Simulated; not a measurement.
# CdAg (Pm-3m): phonons and vibrational spectra, part 2 of 2

Aim: the vibrations of CdAg (Pm-3m), their spectra, and whether the structure is stable.

DFT PBEsol, scalar-relativistic, plane waves, PAW; PAW set soft_1.

So far. Step 3 (Relaxing to small forces for the phonons): The forces vanish by symmetry and the pressure is 0.000 GPa, within the tolerances set. The cell now holds 18.13 Å³/atom. Step 4 (Linear response at the zone centre): Before it was imposed, the acoustic sum rule was missed by 1.0e-4 eV/Å². Small misses are needed for a sound result but don't prove that mesh and cutoff are converged. The lowest optical mode is real, 136 cm⁻¹. The relaxed cell has a = 3.310 Å (conventional setting).

## Step 5: Phonons on a q mesh

Stability and thermal properties need the whole zone. Linear response on a 4×4×4 q mesh gives force constants as far as a supercell of that size would.

Contents of input.yaml:

```yaml
crystal:
  lattice:
    - [3.3099760441, 0.0, 0.0]
    - [0.0, 3.3099760441, 0.0]
    - [0.0, 0.0, 3.3099760441]
  atoms:
    - { symbol: Cd, position: [0.5, 0.5, 0.5] }
    - { symbol: Ag, position: [0.0, 0.0, 0.0] }
kpoints:
  mp_grid: { grid: [12, 12, 12] }
hamiltonian:
  xc: pbesol
  pseudopotentials: { kind: paw, paw: { folder: soft_1 }, xc_functional: pbe }
scf:
  occupations: { method: methfessel_paxton, width: 0.2 }
output:
  eigenvalues: true
phonons:
  method: dfpt
  qmesh: [4, 4, 4]
  temperatures: { t_max: 1000, t_step: 50 }
  qpath:
    path:
      - [[0.0, 0.0, 0.0], [0.0, 0.5, 0.0], [0.5, 0.5, 0.0], [0.0, 0.0, 0.0], [0.5, 0.5, 0.5], [0.0, 0.5, 0.0]]
      - [[0.5, 0.5, 0.5], [0.5, 0.5, 0.0]]
    npoints: 10
```

The run is started by

```
$ dft run input.yaml --threads 4 --pin off --max-ram 10240MiB --backend cpu --events-out ev --progress --plain --runs-dir out
```

Numbers of over 12 decimals in the logs are rounded to 6 here.

Log:

```text
[...]
Crystal: 2 atoms, lattice volume = 36.264 Å³
Basis set: ecut = 420 eV, 739 PW (Γ), exchange–correlation on 48×48×48 points (8 copies of the dense FFT grid, shifted against one another)
Bands: 24, of which v1, the nominal top of the filled ones, is band 20 counted from 1 (19 counted from 0)
Symmetry: 48 space group operations
k-points: 84 of 1728
[...]
SCF iter   1: F=—  HF=-15707.460596 eV  |F-HF|=—  |Δ(HF+E_count)|=         —  Δρ=9.27e-2  dr2=3.68e0  ethr=3.10e-3  ⟨swp⟩=4.6  Hψ=7363  notcnv=0
[...]
SCF iter  10: F=-15706.590384 eV  HF=-15706.590384 eV  |F-HF|=3.64e-12  |Δ(HF+E_count)|=  7.28e-12  S|Δr|=    0.00e0  Δρ=1.35e-7  dr2=9.13e-12  ethr=1.00e-12  ⟨swp⟩=6.6  Hψ=8630  notcnv=0
[...]
SCF 1 converged in 10 iterations: F = -15706.590384 eV  dr2 = 9.13e-12
[...]
phonons: the bands overlap, so this run is a metal and interpolates without the dipole-dipole term. If the crystal is really an insulator or semiconductor, its LO-TO splitting is missing
NSCF: frozen V_eff on 84 k-points
WARN: eigensolver did not converge in 4 slots of this pass, the one above among them; of largest residual over every band (k=46): 1 band(s) unlocked (lowest unlocked band 23, counted from 0; max residual 6.53e-6 eV among the unlocked bands, 6.53e-6 eV over every band); of lowest unlocked band (k=21): band 23
[...]
DFPT response loops at q = (0, 0, 0) (fractional): preconditioner auto → Kerker (q_TF=auto, 2.762 Å⁻¹) (partly filled bands, converged f_vac=0.000); β = 1.00, the filter's whole step (`scf.mixing.beta` (0.50) is not read by the response loops under this deck's `scf.mixing.preconditioner`; to damp them name `kerker` or `kerker_dos`, under which they read `scf.mixing.beta`, and type it under 1.00, their step now; both keys bind the ground state too); Broyden in place of MSR1
[...]
SCF converged after 10 iterations
[...]
Free energy (F): -15706.590384 eV
[...]
Internal energy: -15706.590937 eV  (E = F + TS)
E sigma→0 (E₀):  -15706.590522 eV
Entropy (-TS):   0.000552 eV (0.276 meV/atom)
Fermi energy:    16.936628 eV
[...]
--- Band table (eV; the first three rows and the last of 84) ---
  k-point 0: bands = [... 16 lower, 12.6732, 12.6732, 12.6732, 21.9813, 21.9813, 21.9813, 26.7931, 27.8996]
  k-point 1: bands = [... 16 lower, 12.6191, 12.6191, 12.6609, 21.1372, 22.1775, 22.1775, 27.1016, 27.9181]
  k-point 2: bands = [... 16 lower, 12.4775, 12.4775, 12.6270, 19.4721, 22.7437, 22.7437, 27.2534, 27.9752]
  k-point 83: bands = [... 16 lower, 12.9501, 12.9501, 19.4345, 21.1550, 21.1550, 21.1550, 21.3249, 21.3249]
--- Phonons (Γ-DFPT): 2 representative perturbations + reference (Σ response iterations 6) ---
  ASR residual: 9.764e-5 → 0.000e0 eV/Å²; symmetrization residual: 2.308e-5 eV/Å²
  ASR residual per site (eV/Å²): 9.76e-5 1.24e-5
  Γ frequencies (cm⁻¹): 0.00 0.00 0.00 135.73 135.73 135.73
--- Phonons (arbitrary-q DFPT): 10 irreducible q on the 4×4×4 mesh ---
  q = [0.0000, 0.0000, 0.0000] (star 1, of the zone-centre solve; hermiticity 1.24e-5, symmetrization 8.00e-12): -0.00 -0.00 0.00 135.73 135.73 135.73
  q = [0.0000, 0.0000, 0.2500] (star 6, 4 solved perturbations in 1848 linear systems a pass and spin channel, the states on 588 of 1728 k-point pairs; hermiticity 8.20e-6, symmetrization 3.56e-12): 54.58 54.58 72.07 126.05 126.05 136.71
[...]
q = [0.0000, 0.2500, -0.5000] (star 12, 6 solved perturbations on 588 of 1728 k-point pairs; hermiticity 2.31e-6, symmetrization 4.42e-8): 49.19 52.27 98.11 98.60 143.85 148.90
[...]
sum rule: each row above includes the acoustic sum rule's correction from the zone centre's row sums; it moved no ω² by more than (0.49 cm⁻¹)²
  mesh force constants: q→R imaginary residual 4.12e-18; ASR residual 9.764e-5 → 0.000e0 eV/Å²; symmetrization residual 5.329e-15 eV/Å²
  interpolated dispersion: 62 rows × 6 modes
  density of states and harmonic sums: on the 20×20×20 q-mesh, interpolated from the force constants of a 4×4×4 supercell (no non-analytic term)
  largest difference from the sums on the solved wave vectors: F 9.21e-2 eV, S 1.15e-4 and C_V 2.34e-5 eV/K
  zero-point energy: 0.035759 eV/cell   skipped modes (ω ≤ 0): 26, of them read as no rigid motion or as one in doubt: 23 (5.775e-2 modes/cell left out, lowest -16.99 cm⁻¹)   left out of the sums: 9.69e-3 of the cell's modes: C_V's classical limit lies that fraction below 3 k_B per atom; for a crystal, a wire or a layer, F and S can be off by more, and a phonons.interpolated_qmesh denser along its periods is the remedy for the sampling
```

Elapsed: 3.6 min, on 4 threads of Intel Xeon Platinum 8488C (Sapphire Rapids), shared host; peak memory 2.2 GiB.

This step gave:

| Item | Value |
| --- | --- |
| sum-rule residual before enforcement | 9.76e-5 eV/Å² |
| lowest frequency on the path | -16.99 cm⁻¹ |
| highest frequency on the path or at a solved wavevector | 160.4 cm⁻¹ |
| lowest mode on the q mesh (acoustic modes at Γ apart) | -16.99 cm⁻¹ |

Frequencies (cm⁻¹) solved at each irreducible wavevector; negative means imaginary. Frequencies by wavevector, by row:

```csv
q in reciprocal lattice units,star,mode 1,mode 2,mode 3,mode 4,mode 5,mode 6
0 0 0,1,0,0,0,135.7,135.7,135.7
0 0 0.25,6,54.6,54.6,72.1,126,126,136.7
0 0 -0.5,3,94.4,94.4,96.2,96.2,106.1,123.3
0 0.25 0.25,12,-6.4,73.5,94.9,116.3,116.9,149
0 0.25 -0.5,12,49.2,52.3,98.1,98.6,143.8,148.9
0 -0.5 -0.5,3,-17,-17,100.4,104.1,160.4,160.4
0.25 0.25 0.25,8,49.2,49.2,77.9,131.6,135.6,135.6
0.25 0.25 -0.5,12,46.5,53.9,92.9,104.9,142.6,147.8
0.25 -0.5 -0.5,6,46.8,46.8,93.7,102.5,144.6,144.6
-0.5 -0.5 -0.5,1,98.6,98.6,98.6,115.8,115.8,115.8
```

Interpolated from a 4×4×4 q mesh. Phonon branches along the path, in cm⁻¹:

```csv
point,branch 1,branch 2,branch 3,branch 4,branch 5,branch 6
Γ,0,0,0,136,136,136
halfway,55,55,72,126,126,137
X,94,94,96,96,106,123
halfway,49,52,98,99,144,149
M,-17,-17,100,104,160,160
halfway,-6,74,95,116,117,149
Γ,0,0,0,136,136,136
halfway,49,49,78,132,136,136
R,99,99,99,116,116,116
halfway,46,54,93,105,143,148
X,94,94,96,96,106,123
jump to R,99,99,99,116,116,116
halfway,47,47,94,102,145,145
M,-17,-17,100,104,160,160
```

The phonon branches as a text plot (rows in cm⁻¹):

```
    157 |           *******                                   ***
    149 |           *      ***                      **
    142 |          *      *   ***        ***      *****     **
    135 |******   **       **   *********** *    **   **   *
    127 |   *  * **            **   *      ***   *     **
    120 |    *  *            ***             *  *        **
    112 |     *  *         ** *      ***      *****     * **
    105 |      **    ******                        ***   *  **  *
     98 |       **********   **        *      ****    ******  ***
     90 |     ** *        *          **      *  * ***** * * **
     83 |    *             **               **          *
     75 |   * *   *        *** *        *        *     *   *
     68 |         *                 *    ****         *
     61 |    *     *      *   *          ***      *  **     *
     53 |   *                   *                  ***
     46 |  *                   *       **          **        *
     38 |           *    *           **
     31 | **         *          *  *
     24 | *          *           *  *                         *
     16 |*            * *      *** *
      9 |*                    *  *
      1 |                         *                            *
     -6 |                    *
    -13 |              ******                                   *
         Γ      X      M          Γ            R        X|R     M
```

The phonon density of states has structure finer than the step of the table below, so its rows give means over 10 cm⁻¹, whole bins alone (the curve runs from -17 to 161 cm⁻¹). Peaks (cm⁻¹: height): 93.0: 0.0653, 103.0: 0.0580, 111.0: 0.0604, 143.0: 0.0983.

Tetrahedra on a 20×20×20 mesh, mean over bins of 2 cm-1. Interpolated from a 4×4×4 q mesh. Phonon density of states against wavenumber; means over each step:

```csv
wavenumber (cm⁻¹),phonon density of states (1/cm⁻¹/cell)
-10,0.00295
0,0.00333
10,0.00577
20,0.0154
30,0.0256
40,0.0322
50,0.0339
60,0.0370
70,0.0332
80,0.0333
90,0.0528
100,0.0506
110,0.0501
120,0.0384
130,0.0393
140,0.0739
150,0.0618
```

The partial phonon density of states has structure finer than the step of the table below, so its rows give means over 5 cm⁻¹, whole bins alone (the curve runs from -26.8 to 175 cm⁻¹). Peaks (cm⁻¹: height): Ag 58.2: 0.0249, 70.9: 0.0218, 92.5: 0.0446, 143.3: 0.0399; Cd 58.2: 0.0189, 109.0: 0.0365, 144.5: 0.0513.

Phonopy on the run's constants, 17x17x17 mesh, Gaussian sigma 2.0 cm-1. Interpolated from a 4×4×4 q mesh. Partial phonon density of states against wavenumber; means over each step; values in 1/cm⁻¹/cell:

```csv
wavenumber (cm⁻¹),Ag,Cd
-20,2.3e-4,1.9e-4
-15,0.00167,0.00136
-10,0.00245,0.00200
-5,0.00205,0.00168
0,5.9e-4,4.9e-4
5,0.00150,0.00126
10,0.00257,0.00221
15,0.00516,0.00445
20,0.0100,0.00869
25,0.00968,0.00838
30,0.0142,0.0122
35,0.0157,0.0133
40,0.0172,0.0145
45,0.0186,0.0153
50,0.0182,0.0149
55,0.0203,0.0161
60,0.0218,0.0170
65,0.0170,0.0136
70,0.0206,0.0153
75,0.0176,0.0134
80,0.0215,0.0143
85,0.0243,0.0151
90,0.0353,0.0155
95,0.0362,0.0156
100,0.0292,0.0272
105,0.0185,0.0304
110,0.0160,0.0351
115,0.0167,0.0280
120,0.0160,0.0223
125,0.0161,0.0211
130,0.0172,0.0226
135,0.0199,0.0261
140,0.0329,0.0422
145,0.0379,0.0493
150,0.0265,0.0349
155,0.0142,0.0183
160,0.00432,0.00546
165,1.6e-4,2.0e-4
170,0,0
```

Second derivatives of the energy by pair, one row for each kind of neighbour of each atom listed. Each entry sums the pair over the periodic images of the supercell that the q mesh stands for, and in a polar crystal it holds the long-range dipole part too. Force constants by pair, by row:

```csv
atom,neighbour,distance (Å),third of the trace (eV/Å²),along the pair's line (eV/Å²)
Cd1,itself,0,4.861,–
Cd1,Ag,2.867,-0.4632,-1.777
Cd1,Cd,3.31,-0.1109,-0.4871
Cd1,Cd,4.681,-0.0282,-0.0857
Cd1,Ag,5.489,8.00e-4,0.0092
Cd1,Cd,5.733,0.0015,5.00e-4
Cd1,Cd,6.62,0.0071,0.0289
Cd1,Ag,7.214,-0.0051,-0.0067
Cd1,Cd,7.401,-0.0089,-0.0179
Ag2,itself,0,3.985,–
Ag2,Cd,2.867,-0.4632,-1.777
Ag2,Ag,3.31,0.0012,-0.1201
Ag2,Ag,4.681,-0.0249,-0.0826
Ag2,Cd,5.489,8.00e-4,0.0092
Ag2,Ag,5.733,0.025,0.0793
Ag2,Ag,6.62,0.0132,0.054
Ag2,Cd,7.214,-0.0051,-0.0067
Ag2,Ag,7.401,-0.0136,-0.024
```

Symmetry leaves 10 wavevectors to solve. The lowest mode among them, the acoustic zeros apart, lies at q = (0, -0.5, -0.5) and is imaginary, 17.0i cm⁻¹, so the energy falls along it.

## Step 6: Isotope substitution, element Ag, natural mass 107.868 amu

An isotope changes the mass and not the force constants, so no new electronic calculation is needed; the shifts show which modes move this element.

The same force constants with the mass of Ag changed from 107.868 to 108.905 u (phonopy, no LO-TO term). Both lists are sorted by frequency; levels can cross, so a row need not hold one and the same mode. Modes under 3 cm⁻¹ are left out. Isotope shifts, by row:

```csv
q,rank,natural mass (cm⁻¹),changed mass (cm⁻¹)
0 0 0,4,135.7,135.4
0 0 0,5,135.7,135.4
0 0 0,6,135.7,135.4
0 0 0.25,1,54.58,54.45
0 0 0.25,2,54.58,54.45
0 0 0.25,3,72.07,71.87
0 0 0.25,4,126,125.8
0 0 0.25,5,126,125.8
0 0 0.25,6,136.7,136.4
0 0 -0.5,1,94.36,93.91
0 0 -0.5,2,94.36,93.91
0 0 -0.5,3,96.2,96.2
0 0 -0.5,4,96.2,96.2
0 0 -0.5,5,106.1,105.6
0 0 -0.5,6,123.3,123.3
0 0.25 0.25,1,-6.37,-6.36
0 0.25 0.25,2,73.45,73.28
0 0.25 0.25,3,94.94,94.6
0 0.25 0.25,4,116.3,116.2
0 0.25 0.25,5,116.9,116.7
0 0.25 0.25,6,149,148.6
```

A mode of this element alone would shift by -0.48 %. The highest zone-centre frequency without the field goes from 135.7 to 135.4 cm⁻¹ (-0.2 %). The product of the frequency ratios over all optical modes at Γ is 0.993; the product rule, (m/m′)^(3k/2) (M′/M)^(3/2) with k = 1 such atoms and M the mass of the cell, gives 0.993.

## Step 7: Another isotope, element Cd, natural mass 112.414 amu

The same for Cd, from 112.41 to 115.90 u.

A mode of this element alone would shift by -1.52 %. The highest zone-centre frequency without the field goes from 135.7 to 134.7 cm⁻¹ (-0.7 %). The product of the frequency ratios over all optical modes at Γ is 0.978; the product rule, (m/m′)^(3k/2) (M′/M)^(3/2) with k = 1 such atoms and M the mass of the cell, gives 0.978.

## Step 8: Results

```yaml
space_group_after_relaxation_within_0p01_a: Pm-3m
volume_per_atom: 18.1 Å³
electronic_character: no gap on this mesh
highest_optical_mode_at_the_zone_centre_no_lo_to_term: 136 cm⁻¹
lowest_optical_zone_centre_mode: 136 cm⁻¹
lowest_mode_on_the_q_mesh_acoustic_modes_at_gamma_apart: -17.0 cm⁻¹
highest_frequency_on_the_path_or_at_a_solved_wavevector: 160 cm⁻¹
imaginary_modes_on_the_4x4x4_q_mesh: yes
```

In words: Modes are clearly imaginary (beyond 10i cm⁻¹) at 1 of the 10 irreducible wavevectors, most at q = (0, -0.5, -0.5) (17.0i cm⁻¹), so this structure is not a minimum of the energy. The optical modes at Γ form one degenerate level at 136 cm⁻¹. With no gap, or one that is small against the smearing, the frequencies hang on the k mesh and the smearing, most of all near Kohn anomalies. The phonon runs are without spin polarisation, although the cell has an odd electron count. The PAW files were made for PBE and serve the other functionals too. A phonon run warned that its eigensolver left some bands unconverged in a pass. These are harmonic frequencies at zero temperature: anharmonic shifts, linewidths and thermal expansion are left out.

[Logs are printed without paths, hosts, clocks, repeated set-up lines and the standing remarks that a program may print on its own settings, such as how far it seeks lower states.]

[Hosts, paths, dates, database ids (printed as entryN), source tags and the programs' standing remarks are cut or masked in the printed files.]
